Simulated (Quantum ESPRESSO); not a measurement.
## RbH: deformation potentials from strained cells

Aim: how do the band edges of RbH move and split under small strains? The cell was relaxed beforehand at this level; its volume lies 12.0 % under that of the starting entry.

Calculated with Quantum ESPRESSO 7.5; DFT LDA, scalar-relativistic, plane waves, PseudoDojo norm-conserving pseudopotentials.

The database entry behind the starting cell differs from later determinations by our own check (0.1 to 0.3 % short, probably kX units), so it need not match the best structure at ambient conditions.

### Step 1. Starting point

It takes space group Fm-3m (No. 225, cubic). Conventional cell: a = 5.786 Å, b = 5.786 Å, c = 5.786 Å, α = 90.00°, β = 90.00°, γ = 90.00°. Nearest to Rb lie 6 H at 2.89 Å. Nearest to H lie 6 Rb at 2.89 Å. Farther neighbours are not listed.

### Step 2. Ground state

The self-consistent density of the unstrained cell, on which its band runs build.

Contents of scf.in:

```
&CONTROL
  calculation = 'scf'
  prefix      = 'x'
  outdir      = './tmp'
  pseudo_dir  = './pseudo'
  tprnfor     = .true.
  tstress     = .true.
/
&SYSTEM
  ibrav       = 0
  nat         = 2
  ntyp        = 2
  ecutwfc     = 74.0
  occupations = 'fixed'
  nbnd        = 7
/
&ELECTRONS
  conv_thr         = 1.0d-12
  mixing_beta      = 0.7
  electron_maxstep = 100
/
ATOMIC_SPECIES
 Rb     85.4678  Rb.upf
 H       1.0080  H.upf
CELL_PARAMETERS angstrom
     0.000000000    2.892979082    2.892979082
     2.892979082    0.000000000    2.892979082
     2.892979082    2.892979082    0.000000000
ATOMIC_POSITIONS crystal
 Rb     0.000000000   0.000000000   0.000000000
 H      0.500000000   0.500000000   0.500000000
K_POINTS automatic
 6 6 6 0 0 0
```

Launch:

```sh
$ OMP_NUM_THREADS=1 mpirun -n 4 pw.x -nk 4 -in scf.in > scf.out
```

What it wrote:

```text
Program PWSCF v.7.5

     This program is part of the open-source Quantum ESPRESSO suite
     for quantum simulation of materials; please cite
         "P. Giannozzi et al., J. Phys.:Condens. Matter 21 395502 (2009);
         "P. Giannozzi et al., J. Phys.:Condens. Matter 29 465901 (2017);
         "P. Giannozzi et al., J. Chem. Phys. 152 154105 (2020);
     in publications or presentations arising from this work. More details at

     Message from routine setup:
[...]
Total force =     0.000000     Total SCF correction =     0.000000

     Computing stress (Cartesian axis) and pressure

          total   stress  (Ry/bohr**3)                   (kbar)     P=       -0.03
  -0.00000019  -0.00000000  -0.00000000           -0.03       -0.00       -0.00
  -0.00000000  -0.00000019  -0.00000000           -0.00       -0.03       -0.00
  -0.00000000  -0.00000000  -0.00000019           -0.00       -0.00       -0.03

     Writing all to output data dir ./tmp/x.save/ :
     XML data file, charge density, pseudopotentials, collected wavefunctions

   JOB DONE.
[key lines of the parts left out:]
!    total energy              =     -55.39423360 Ry
convergence has been achieved in  10 iterations
```

It took 3.1 s on 4 MPI ranks of Arm Neoverse V1, shared host; peak memory 0.08 GiB; 12 s of CPU time.

Numbers from this step:

```yaml
free_energy: -753.6769 eV
energy_per_atom: -376.8385 eV
volume_per_atom: 24.21 Å³
pressure: -0.003000 GPa
gap_on_the_ground_state_mesh: 2.426 eV
```

At this level the gap is 2.43 eV on the k-mesh of the self-consistent run, which can miss the band edges.

### Step 3. Curvature at the band edges

The curvature is taken from levels at small steps around each extremum, in 13 directions and at two step lengths.

Contents of bands.in:

```
&CONTROL
  verbosity = 'high'
  calculation = 'bands'
  prefix      = 'x'
  outdir      = './tmp'
  pseudo_dir  = './pseudo'
/
&SYSTEM
  nbnd = 13
  ibrav       = 0
  nat         = 2
  ntyp        = 2
  ecutwfc     = 74.0
  occupations = 'fixed'
/
&ELECTRONS
  diago_full_acc = .true.
  diago_thr_init = 1.0d-9
  conv_thr         = 1.0d-12
  mixing_beta      = 0.7
  electron_maxstep = 100
/
ATOMIC_SPECIES
 Rb     85.4678  Rb.upf
 H       1.0080  H.upf
CELL_PARAMETERS angstrom
     0.000000000    2.892979082    2.892979082
     2.892979082    0.000000000    2.892979082
     2.892979082    2.892979082    0.000000000
ATOMIC_POSITIONS crystal
 Rb     0.000000000   0.000000000   0.000000000
 H      0.500000000   0.500000000   0.500000000
K_POINTS crystal
 106
   0.000000000  0.000000000 -0.500000000 1
   0.000000000  0.018417277 -0.481582723 1
   0.018417277  0.000000000 -0.481582723 1
   0.018417277  0.018417277 -0.500000000 1
   0.013022981  0.013022981 -0.473954037 1
  -0.013022981  0.013022981 -0.500000000 1
   0.013022981  0.026045963 -0.486977019 1
  -0.013022981  0.000000000 -0.486977019 1
      [... 98 more points cut here ...]
```

Launch:

```sh
$ OMP_NUM_THREADS=1 mpirun -n 4 pw.x -nk 4 -in bands.in > bands.out
```

What it wrote:

```text
[banner, memory and clock lines left out]
Program PWSCF v.7.5

     Atomic positions and unit cell read from directory:
     ./tmp/x.save/

     Message from routine setup:
     using ibrav=0 with symmetry is DISCOURAGED, use correct ibrav instead

     G-vector sticks info

     bravais-lattice index     =            0
     lattice parameter (alat)  =       7.7314  a.u.
     unit-cell volume          =     326.7853 (a.u.)^3
     number of atoms/cell      =            2
     number of atomic types    =            2
     number of electrons       =        10.00
[...]
k =-0.3536-0.3275 0.3536 (  3514 PWs)   bands (ev):

   -23.1235  -7.7451  -7.0716  -7.0697   2.9480   5.3966   8.9784   8.9941
    11.1295  13.2524  13.2978  14.2157  16.3369

          k =-0.3536-0.3536 0.3796 (  3514 PWs)   bands (ev):

   -23.1235  -7.7451  -7.0716  -7.0697   2.9480   5.3966   8.9784   8.9941
    11.1295  13.2524  13.2978  14.2157  16.3369

     [... levels at further points cut ...]
          k =-0.3235-0.3836 0.3235 (  3518 PWs)   bands (ev):

   -23.1231  -7.7408  -7.0779  -7.0726   2.9333   5.4295   8.9274   9.0200
    11.1864  13.2436  13.2934  14.1472  16.3199

     XML data file, pseudopotentials, collected wavefunctions
```

It took 18 s on 4 MPI ranks; peak memory 0.08 GiB; 73 s of CPU time.

This step gave:

```yaml
gap: 2.426 eV
least_direct_gap_at_the_extrema: 2.426 eV
```

Principal masses from central differences at 0.008 and 0.03 1/Å; none where several bands meet, where no mass tensor could be fitted or where the gap at the point is too small for a parabola; 0.04 and 0.08 1/Å away from Γ, extrapolated to zero step, since the plane-wave count jumps with k. Band extrema:

| band | point | k1 | k2 | k3 | valleys in the zone | degeneracy | E - E_VBM (eV) | direct gap there (eV) | m1 (m_e) | m2 (m_e) | m3 (m_e) | DOS mass of one valley (m_e) | conductivity mass (m_e) | non-parabolicity (1/eV) |
| --- | --- | --- | --- | --- | --- | --- | --- | --- | --- | --- | --- | --- | --- | --- |
| conduction | L | 0 | 0 | -0.5 | 4 | 1 | 2.426 | 2.426 | 0.286 | 0.573 | 0.573 | 0.454 | 0.429 | - |
| valence | L | 0 | 0 | -0.5 | 4 | 1 | 0 | 2.426 | 0.352 | 1.35 | 1.35 | 0.863 | 0.695 | - |

The refined gap is 2.426 eV, within a few meV of the value on the ground-state mesh.

### Step 4. Ground state of the strained cell: uniform, +1 %

Uniform scaling of the cell gives the volume potentials and the stiffness against it.

The cell differs from the one that the last finished run ended in (a 4.091 → 4.132 Å, b 4.091 → 4.132 Å, c 4.091 → 4.132 Å).

scf.in: that of step 2 with these lines changed.

```diff
@@ -17,3 +17,3 @@
 &ELECTRONS
-  conv_thr         = 1.0d-12
+  conv_thr         = 1.0d-10
   mixing_beta      = 0.7
@@ -25,5 +25,5 @@
 CELL_PARAMETERS angstrom
-     0.000000000    2.892979082    2.892979082
-     2.892979082    0.000000000    2.892979082
-     2.892979082    2.892979082    0.000000000
+     0.000000000    2.921908873    2.921908873
+     2.921908873    0.000000000    2.921908873
+     2.921908873    2.921908873    0.000000000
 ATOMIC_POSITIONS crystal
```

Launch:

```sh
$ OMP_NUM_THREADS=1 mpirun -n 4 pw.x -nk 4 -in scf.in > scf.out
```

What it wrote:

```text
[banner, memory and clock lines left out]
Program PWSCF v.7.5

     Message from routine setup:
     using ibrav=0 with symmetry is DISCOURAGED, use correct ibrav instead

     G-vector sticks info

     bravais-lattice index     =            0
     lattice parameter (alat)  =       7.8087  a.u.
     unit-cell volume          =     336.6872 (a.u.)^3
     number of atoms/cell      =            2
     number of atomic types    =            2
     number of electrons       =        10.00
[...]
atom    2 type  2   force =     0.00000000   -0.00000000    0.00000000

     Total force =     0.000000     Total SCF correction =     0.000000

     Computing stress (Cartesian axis) and pressure

          total   stress  (Ry/bohr**3)                   (kbar)     P=       -4.19
  -0.00002849  -0.00000000  -0.00000000           -4.19       -0.00       -0.00
  -0.00000000  -0.00002849  -0.00000000           -0.00       -4.19       -0.00
  -0.00000000  -0.00000000  -0.00002849           -0.00       -0.00       -4.19

     XML data file, charge density, pseudopotentials, collected wavefunctions
[key lines of the parts left out:]
!    total energy              =     -55.39409344 Ry
convergence has been achieved in   9 iterations
```

The job ended after 3 s (4 MPI ranks; peak memory 0.32 GiB).

The run ends at a pressure of -0.42 GPa.

### Step 5. Strained cell: uniform, +1 %

The levels at the band extrema in this cell.

Contents of bands.in:

```
&CONTROL
  verbosity = 'high'
  calculation = 'bands'
  prefix      = 'x'
  outdir      = './tmp'
  pseudo_dir  = './pseudo'
/
&SYSTEM
  nbnd = 11
  ibrav       = 0
  nat         = 2
  ntyp        = 2
  ecutwfc     = 74.0
  occupations = 'fixed'
/
&ELECTRONS
  diago_full_acc = .true.
  diago_thr_init = 1.0d-9
  conv_thr         = 1.0d-10
  mixing_beta      = 0.7
  electron_maxstep = 100
/
ATOMIC_SPECIES
 Rb     85.4678  Rb.upf
 H       1.0080  H.upf
CELL_PARAMETERS angstrom
     0.000000000    2.921908873    2.921908873
     2.921908873    0.000000000    2.921908873
     2.921908873    2.921908873    0.000000000
ATOMIC_POSITIONS crystal
 Rb     0.000000000   0.000000000   0.000000000
 H      0.500000000   0.500000000   0.500000000
K_POINTS crystal
 8
   0.000000000  0.500000000  0.000000000 1
   0.500000000  0.000000000  0.000000000 1
   0.000000000  0.000000000  0.500000000 1
   0.500000000  0.500000000  0.500000000 1
   0.000000000  0.500000000  0.000000000 1
   0.500000000  0.000000000  0.000000000 1
   0.000000000  0.000000000  0.500000000 1
   0.500000000  0.500000000  0.500000000 1
```

Launch:

```sh
$ OMP_NUM_THREADS=1 mpirun -n 4 pw.x -nk 4 -in bands.in > bands.out
```

What it wrote:

```text
[banner, memory and clock lines left out]
Program PWSCF v.7.5

     Atomic positions and unit cell read from directory:
     ./tmp/x.save/

     Message from routine setup:
     using ibrav=0 with symmetry is DISCOURAGED, use correct ibrav instead

     G-vector sticks info

     bravais-lattice index     =            0
     lattice parameter (alat)  =       7.8087  a.u.
     unit-cell volume          =     336.6872 (a.u.)^3
     number of atoms/cell      =            2
     number of atomic types    =            2
     number of electrons       =        10.00
[...]
10.7709  12.9426  12.9426

          k = 0.3536 0.3536-0.3536 (  3600 PWs)   bands (ev):

   -23.3593  -7.9360  -7.3155  -7.3155   2.7169   5.1746   8.7525   8.7525
    10.7709  12.9426  12.9426

          k = 0.3536 0.3536 0.3536 (  3600 PWs)   bands (ev):

   -23.3593  -7.9360  -7.3155  -7.3155   2.7169   5.1746   8.7525   8.7525
    10.7709  12.9426  12.9426

     [... levels at further points cut ...]
          k = 0.3536 0.3536 0.3536 (  3600 PWs)   bands (ev):

   -23.3593  -7.9360  -7.3155  -7.3155   2.7169   5.1746   8.7525   8.7525
    10.7709  12.9426  12.9426

     XML data file, pseudopotentials, collected wavefunctions
```

The job ended after 1.8 s (4 MPI ranks; peak memory 0.32 GiB; 7.1 s of CPU time).

From the highest filled level of the list; bands 1 to 5 are filled. Levels at the listed points:

| k1 | k2 | k3 | band 3 (eV) | band 4 (eV) | band 5 (eV) | band 6 (eV) | band 7 (eV) | band 8 (eV) |
| --- | --- | --- | --- | --- | --- | --- | --- | --- |
| 0 | 0.5 | 0 | -10.03 | -10.03 | 0 | 2.458 | 6.036 | 6.036 |
| 0.5 | 0 | 0 | -10.03 | -10.03 | 0 | 2.458 | 6.036 | 6.036 |
| 0 | 0 | 0.5 | -10.03 | -10.03 | 0 | 2.458 | 6.036 | 6.036 |
| 0.5 | 0.5 | 0.5 | -10.03 | -10.03 | 0 | 2.458 | 6.036 | 6.036 |
| 0 | 0.5 | 0 | -10.03 | -10.03 | 0 | 2.458 | 6.036 | 6.036 |
| 0.5 | 0 | 0 | -10.03 | -10.03 | 0 | 2.458 | 6.036 | 6.036 |
| 0 | 0 | 0.5 | -10.03 | -10.03 | 0 | 2.458 | 6.036 | 6.036 |
| 0.5 | 0.5 | 0.5 | -10.03 | -10.03 | 0 | 2.458 | 6.036 | 6.036 |

### Step 6. Ground state of the strained cell: uniform, -1 %

The opposite sign, so that central differences cancel the even orders.

The cell differs from the one that the last finished run ended in (a 4.132 → 4.050 Å, b 4.132 → 4.050 Å, c 4.132 → 4.050 Å).

scf.in: that of step 4 with these lines changed.

```diff
@@ -25,5 +25,5 @@
 CELL_PARAMETERS angstrom
-     0.000000000    2.921908873    2.921908873
-     2.921908873    0.000000000    2.921908873
-     2.921908873    2.921908873    0.000000000
+     0.000000000    2.864049291    2.864049291
+     2.864049291    0.000000000    2.864049291
+     2.864049291    2.864049291    0.000000000
 ATOMIC_POSITIONS crystal
```

Launch:

```sh
$ OMP_NUM_THREADS=1 mpirun -n 4 pw.x -nk 4 -in scf.in > scf.out
```

What it wrote:

```text
[banner, memory and clock lines left out]
Program PWSCF v.7.5

     Message from routine setup:
     using ibrav=0 with symmetry is DISCOURAGED, use correct ibrav instead

     G-vector sticks info

     bravais-lattice index     =            0
     lattice parameter (alat)  =       7.6541  a.u.
     unit-cell volume          =     317.0794 (a.u.)^3
     number of atoms/cell      =            2
     number of atomic types    =            2
     number of electrons       =        10.00
[...]
atom    2 type  2   force =     0.00000000    0.00000000    0.00000000

     Total force =     0.000000     Total SCF correction =     0.000000

     Computing stress (Cartesian axis) and pressure

          total   stress  (Ry/bohr**3)                   (kbar)     P=        4.70
   0.00003194   0.00000000   0.00000000            4.70        0.00        0.00
   0.00000000   0.00003194   0.00000000            0.00        4.70        0.00
   0.00000000  -0.00000000   0.00003194            0.00       -0.00        4.70

     XML data file, charge density, pseudopotentials, collected wavefunctions
[key lines of the parts left out:]
!    total energy              =     -55.39407810 Ry
convergence has been achieved in   8 iterations
```

Wall time 2.8 s (4 MPI ranks); peak memory 0.32 GiB.

The run ends at a pressure of 0.47 GPa.

### Step 7. Strained cell: uniform, -1 %

bands.in: that of step 5 with these lines changed.

```diff
@@ -26,5 +26,5 @@
 CELL_PARAMETERS angstrom
-     0.000000000    2.921908873    2.921908873
-     2.921908873    0.000000000    2.921908873
-     2.921908873    2.921908873    0.000000000
+     0.000000000    2.864049291    2.864049291
+     2.864049291    0.000000000    2.864049291
+     2.864049291    2.864049291    0.000000000
 ATOMIC_POSITIONS crystal
```

Launch:

```sh
$ OMP_NUM_THREADS=1 mpirun -n 4 pw.x -nk 4 -in bands.in > bands.out
```

What it wrote:

```text
[banner, memory and clock lines left out]
Program PWSCF v.7.5

     Atomic positions and unit cell read from directory:
     ./tmp/x.save/

     Message from routine setup:
     using ibrav=0 with symmetry is DISCOURAGED, use correct ibrav instead

     G-vector sticks info

     bravais-lattice index     =            0
     lattice parameter (alat)  =       7.6541  a.u.
     unit-cell volume          =     317.0794 (a.u.)^3
     number of atoms/cell      =            2
     number of atomic types    =            2
     number of electrons       =        10.00
[...]
11.4869  13.6450  13.6450

          k = 0.3536 0.3536-0.3536 (  3426 PWs)   bands (ev):

   -22.8804  -7.5544  -6.8154  -6.8154   3.2091   5.5986   9.2315   9.2315
    11.4869  13.6450  13.6450

          k = 0.3536 0.3536 0.3536 (  3426 PWs)   bands (ev):

   -22.8804  -7.5544  -6.8154  -6.8154   3.2091   5.5986   9.2315   9.2315
    11.4869  13.6450  13.6450

     [... levels at further points cut ...]
          k = 0.3536 0.3536 0.3536 (  3426 PWs)   bands (ev):

   -22.8804  -7.5544  -6.8154  -6.8154   3.2091   5.5986   9.2315   9.2315
    11.4869  13.6450  13.6450

     XML data file, pseudopotentials, collected wavefunctions
```

Wall time 1.8 s (4 MPI ranks); peak memory 0.32 GiB.

From the highest filled level of the list; bands 1 to 5 are filled. Levels at the listed points:

| k1 | k2 | k3 | band 3 (eV) | band 4 (eV) | band 5 (eV) | band 6 (eV) | band 7 (eV) | band 8 (eV) |
| --- | --- | --- | --- | --- | --- | --- | --- | --- |
| 0 | 0.5 | 0 | -10.02 | -10.02 | 0 | 2.389 | 6.022 | 6.022 |
| 0.5 | 0 | 0 | -10.02 | -10.02 | 0 | 2.389 | 6.022 | 6.022 |
| 0 | 0 | 0.5 | -10.02 | -10.02 | 0 | 2.389 | 6.022 | 6.022 |
| 0.5 | 0.5 | 0.5 | -10.02 | -10.02 | 0 | 2.389 | 6.022 | 6.022 |
| 0 | 0.5 | 0 | -10.02 | -10.02 | 0 | 2.389 | 6.022 | 6.022 |
| 0.5 | 0 | 0 | -10.02 | -10.02 | 0 | 2.389 | 6.022 | 6.022 |
| 0 | 0 | 0.5 | -10.02 | -10.02 | 0 | 2.389 | 6.022 | 6.022 |
| 0.5 | 0.5 | 0.5 | -10.02 | -10.02 | 0 | 2.389 | 6.022 | 6.022 |

### Step 8. Ground state of the strained cell: along z, +1 %

A stretch along z lowers the symmetry: it can split degenerate edges and shift valleys on the z axis against those on x and y.

The cell differs from the one that the last finished run ended in (a 4.050 → 4.112 Å, b 4.050 → 4.112 Å, c 4.050 → 4.091 Å, γ 60.0 → 59.7°).

scf.in: that of step 6 with these lines changed.

```diff
@@ -25,5 +25,5 @@
 CELL_PARAMETERS angstrom
-     0.000000000    2.864049291    2.864049291
-     2.864049291    0.000000000    2.864049291
-     2.864049291    2.864049291    0.000000000
+     0.000000000    2.892979082    2.921908873
+     2.892979082    0.000000000    2.921908873
+     2.892979082    2.892979082    0.000000000
 ATOMIC_POSITIONS crystal
```

Launch:

```sh
$ OMP_NUM_THREADS=1 mpirun -n 4 pw.x -nk 4 -in scf.in > scf.out
```

What it wrote:

```text
[banner, memory and clock lines left out]
Program PWSCF v.7.5

     Message from routine setup:
     using ibrav=0 with symmetry is DISCOURAGED, use correct ibrav instead

     G-vector sticks info

     bravais-lattice index     =            0
     lattice parameter (alat)  =       7.7702  a.u.
     unit-cell volume          =     330.0531 (a.u.)^3
     number of atoms/cell      =            2
     number of atomic types    =            2
     number of electrons       =        10.00
[...]
atom    2 type  2   force =     0.00000000    0.00000000    0.00000000

     Total force =     0.000000     Total SCF correction =     0.000000

     Computing stress (Cartesian axis) and pressure

          total   stress  (Ry/bohr**3)                   (kbar)     P=       -1.44
  -0.00000321   0.00000000  -0.00000000           -0.47        0.00       -0.00
   0.00000000  -0.00000321   0.00000000            0.00       -0.47        0.00
   0.00000000  -0.00000000  -0.00002288            0.00       -0.00       -3.37

     XML data file, charge density, pseudopotentials, collected wavefunctions
[key lines of the parts left out:]
!    total energy              =     -55.39419695 Ry
convergence has been achieved in   9 iterations
```

Elapsed: 5 s, on 4 MPI ranks; peak memory 0.32 GiB; 20 s of CPU time.

The run ends at a pressure of -0.14 GPa.

[end of part 1 of 2]

[Launcher and loader lines and one remark on files are left out of these logs.]

[Logs are printed without paths, hosts, clocks, repeated set-up lines and the standing remarks that a program may print on its own settings, such as how far it seeks lower states.]

[Hosts, paths, dates, database ids (printed as entryN), source tags and the programs' standing remarks are cut or masked in the printed files.]
